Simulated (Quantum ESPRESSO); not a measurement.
## GdAl2: which magnetic order is lowest

Aim: find out which collinear order of GdAl2 costs least.

Method: PBE with U = 3.6 eV on Gd f (atomic projectors); plane waves with SSSP 1.3 efficiency PBE potentials, no spin-orbit coupling, in Quantum ESPRESSO 7.5.

Most raw output is cut from this account.

### Step 1. The starting structure

The structure is cubic, space group Fd-3m (No. 227). Conventional cell: a = 7.884 Å, b = 7.884 Å, c = 7.884 Å, α = 90.00°, β = 90.00°, γ = 90.00°. Gd has 12 Al at 3.27 Å and 4 Gd at 3.41 Å nearest. Al has 6 Al at 2.79 Å and 6 Gd at 3.27 Å nearest. Farther neighbours are not listed.

The cell comes from Materials Project 2023-11-01, a database of computed structures, and need not be the stable phase.

The settings of this session are cheaper than careful work needs (see the inputs), so it shows what such settings give, not the properties of the crystal.

### Step 2. Run 1 (ferro ++)

The signs are those of the starting moments on the seeded atoms, the atoms that are given a moment.

File pw.in:

```
&CONTROL
  calculation = 'scf'
  prefix = 'pwscf'
  outdir = './tmp'
  pseudo_dir = './pseudo'
  disk_io = 'nowf'
/
&SYSTEM
  ibrav = 0
  nat = 6
  ntyp = 2
  ecutwfc = 50
  ecutrho = 400
  nbnd = 47
  occupations = 'smearing'
  smearing = 'fd'
  degauss = 0.00734986
  nspin = 2
  starting_magnetization(1) = 0.3889
  starting_magnetization(2) = 0
/
&ELECTRONS
  conv_thr = 1.2d-08
  electron_maxstep = 150
  mixing_beta = 0.3
/
ATOMIC_SPECIES
Gd    157.2500 Gd.paw.z_18.atompaw.wentzcovitch.v1.2.upf
Al     26.9815 Al.pbe-n-kjpaw_psl.1.0.0.UPF
CELL_PARAMETERS angstrom
   0.0000000000    3.9421939115    3.9421939115
   3.9421939115    0.0000000000    3.9421939115
   3.9421939115    3.9421939115    0.0000000000
ATOMIC_POSITIONS crystal
Gd      0.5000000000    0.5000000000    0.5000000000
Gd      0.7500000000    0.7500000000    0.7500000000
Al      0.1250000000    0.1250000000    0.1250000000
Al      0.6250000000    0.1250000000    0.1250000000
Al      0.1250000000    0.6250000000    0.1250000000
Al      0.1250000000    0.1250000000    0.6250000000
K_POINTS automatic
4 4 4 0 0 0
HUBBARD {atomic}
U Gd-4f 3.6000
```

Started as:

```
OMP_NUM_THREADS=1 mpirun -n 2 pw.x -nk 2 -in pw.in > pw.out
```

Wall time 90 s (2 MPI ranks of Arm Neoverse V2, shared host); peak memory 1.3 GiB; 3 min of CPU time.

Spin moment in the atom's sphere by atom:

| atom | spin moment in the atom's sphere (μB) |
| --- | --- |
| Gd1 | 7.30 |
| Gd2 | 7.30 |
| Al3 | -0.02 |
| Al4 | -0.02 |
| Al5 | -0.02 |
| Al6 | -0.02 |

Read from the output:

- smearing term TS: 0.09523 eV
- magnetization: 15.03 μB
- absolute magnetization: 15.31 μB
- final state: ferromagnetic

### Step 3. Run 2, typed as antiferro +−

pw.in: that of step 2 with these lines changed.

```diff
@@ -10,6 +10,6 @@
   nat = 6
-  ntyp = 2
+  ntyp = 3
   ecutwfc = 50
   ecutrho = 400
-  nbnd = 47
+  nbnd = 40
   occupations = 'smearing'
@@ -19,3 +19,4 @@
   starting_magnetization(1) = 0.3889
-  starting_magnetization(2) = 0
+  starting_magnetization(2) = -0.3889
+  starting_magnetization(3) = 0
 /
@@ -27,3 +28,4 @@
 ATOMIC_SPECIES
-Gd    157.2500 Gd.paw.z_18.atompaw.wentzcovitch.v1.2.upf
+Gd1   157.2500 Gd.paw.z_18.atompaw.wentzcovitch.v1.2.upf
+Gd2   157.2500 Gd.paw.z_18.atompaw.wentzcovitch.v1.2.upf
 Al     26.9815 Al.pbe-n-kjpaw_psl.1.0.0.UPF
@@ -34,4 +36,4 @@
 ATOMIC_POSITIONS crystal
-Gd      0.5000000000    0.5000000000    0.5000000000
-Gd      0.7500000000    0.7500000000    0.7500000000
+Gd1     0.5000000000    0.5000000000    0.5000000000
+Gd2     0.7500000000    0.7500000000    0.7500000000
 Al      0.1250000000    0.1250000000    0.1250000000
@@ -43,2 +45,3 @@
 HUBBARD {atomic}
-U Gd-4f 3.6000
+U Gd1-4f 3.6000
+U Gd2-4f 3.6000
```

The job ended after 1.8 min (2 MPI ranks; peak memory 1.3 GiB).

Spin moment in the atom's sphere by atom:

| atom | spin moment in the atom's sphere (μB) |
| --- | --- |
| Gd1 | 7.18 |
| Gd2 | -7.18 |
| Al3 | 0.00 |
| Al4 | 0.00 |
| Al5 | 0.00 |
| Al6 | 0.00 |

Read from the output:

```yaml
smearing_term_ts: 0.1063 eV
magnetization: 0 μB
absolute_magnetization: 14.84 μB
final_state: antiferromagnetic
```

### Step 4. Start 3: no spin polarisation

File pw.in:

```
&CONTROL
  calculation = 'scf'
  prefix = 'pwscf'
  outdir = './tmp'
  pseudo_dir = './pseudo'
  disk_io = 'nowf'
/
&SYSTEM
  ibrav = 0
  nat = 6
  ntyp = 2
  ecutwfc = 50
  ecutrho = 400
  nbnd = 40
  occupations = 'smearing'
  smearing = 'fd'
  degauss = 0.00734986
/
&ELECTRONS
  conv_thr = 1.2d-08
  electron_maxstep = 150
  mixing_beta = 0.3
/
ATOMIC_SPECIES
Gd    157.2500 Gd.paw.z_18.atompaw.wentzcovitch.v1.2.upf
Al     26.9815 Al.pbe-n-kjpaw_psl.1.0.0.UPF
CELL_PARAMETERS angstrom
   0.0000000000    3.9421939115    3.9421939115
   3.9421939115    0.0000000000    3.9421939115
   3.9421939115    3.9421939115    0.0000000000
ATOMIC_POSITIONS crystal
Gd      0.5000000000    0.5000000000    0.5000000000
Gd      0.7500000000    0.7500000000    0.7500000000
Al      0.1250000000    0.1250000000    0.1250000000
Al      0.6250000000    0.1250000000    0.1250000000
Al      0.1250000000    0.6250000000    0.1250000000
Al      0.1250000000    0.1250000000    0.6250000000
K_POINTS automatic
4 4 4 0 0 0
HUBBARD {atomic}
U Gd-4f 3.6000
```

Elapsed: 97 s, on 2 MPI ranks; peak memory 1.2 GiB.

Numbers from this step:

```
smearing term TS : 1.565 eV
final state      : non-magnetic (no spin polarisation)
```

### Step 5. Ranking

An order is kept where moments of 0.15 μB or more survive with the typed signs; meshes match where a doubled cell samples the same k points as the first cell.

Orders:

| start | final state | typed order kept | energy over the lowest (meV a seeded atom) | largest site moment (μB) | net moment (μB a cell of the first run) | mesh matched | CPU time (s) |
| --- | --- | --- | --- | --- | --- | --- | --- |
| ferro ++ | ferromagnetic | yes | 0 | 7.299 | 15.03 | yes | 179.1 |
| antiferro +- | antiferromagnetic | yes | 29.18 | 7.175 | 0 | yes | 218.2 |
| no spin polarisation | non-magnetic | - | 13172 | 0 | 0 | yes | 192.9 |

### Step 6. Occupations of the corrected shells in the lowest state

Occupations of the Hubbard shells:

| block | type | shell | spin | electrons | occupation numbers |
| --- | --- | --- | --- | --- | --- |
| 1 | Gd | 4f | up | 7.009 | 1.001 1.001 1.001 1.001 1.001 1.001 1.001 |
| 1 | Gd | 4f | down | 0.0327 | 0.002 0.005 0.005 0.005 0.005 0.005 0.005 |
| 2 | Gd | 4f | up | 7.009 | 1.001 1.001 1.001 1.001 1.001 1.001 1.001 |
| 2 | Gd | 4f | down | 0.0327 | 0.002 0.005 0.005 0.005 0.005 0.005 0.005 |

### Step 7. Summary of results

* lowest state found: ferromagnetic (from ferro ++)
* largest site moment: 7.30 μB
* next state with moments: antiferromagnetic, 29.2 meV a seeded atom higher
* state without moments (under the same U): 13172 meV a seeded atom higher

Under a U the spinless run pays the Hubbard penalty of a partly filled shell, so its energy overstates what forming the moments gains. This is the lowest of 3 collinear or spinless starts, no proof of the ground state. The 4f shell is half filled, so the spin-only picture is fair. Energies are free energies at an electronic temperature of 1160 K, which lowers moments and differences where the moments are itinerant. In another run degenerate orbitals of a corrected shell are partly filled, so under the U its energy may be too high.

[Logs and program files are shortened in this print: banners, set-up blocks, solver, clock and traceback lines can be left out without a mark of their own.]

[Logs are printed without paths, hosts, clocks, repeated set-up lines and the standing remarks that a program may print on its own settings, such as how far it seeks lower states.]

[Hosts, paths, dates, database ids (printed as entryN), source tags and the programs' standing remarks are cut or masked in the printed files.]

[Where a cell is said to come from a database of computed structures, the database is the Materials Project.]
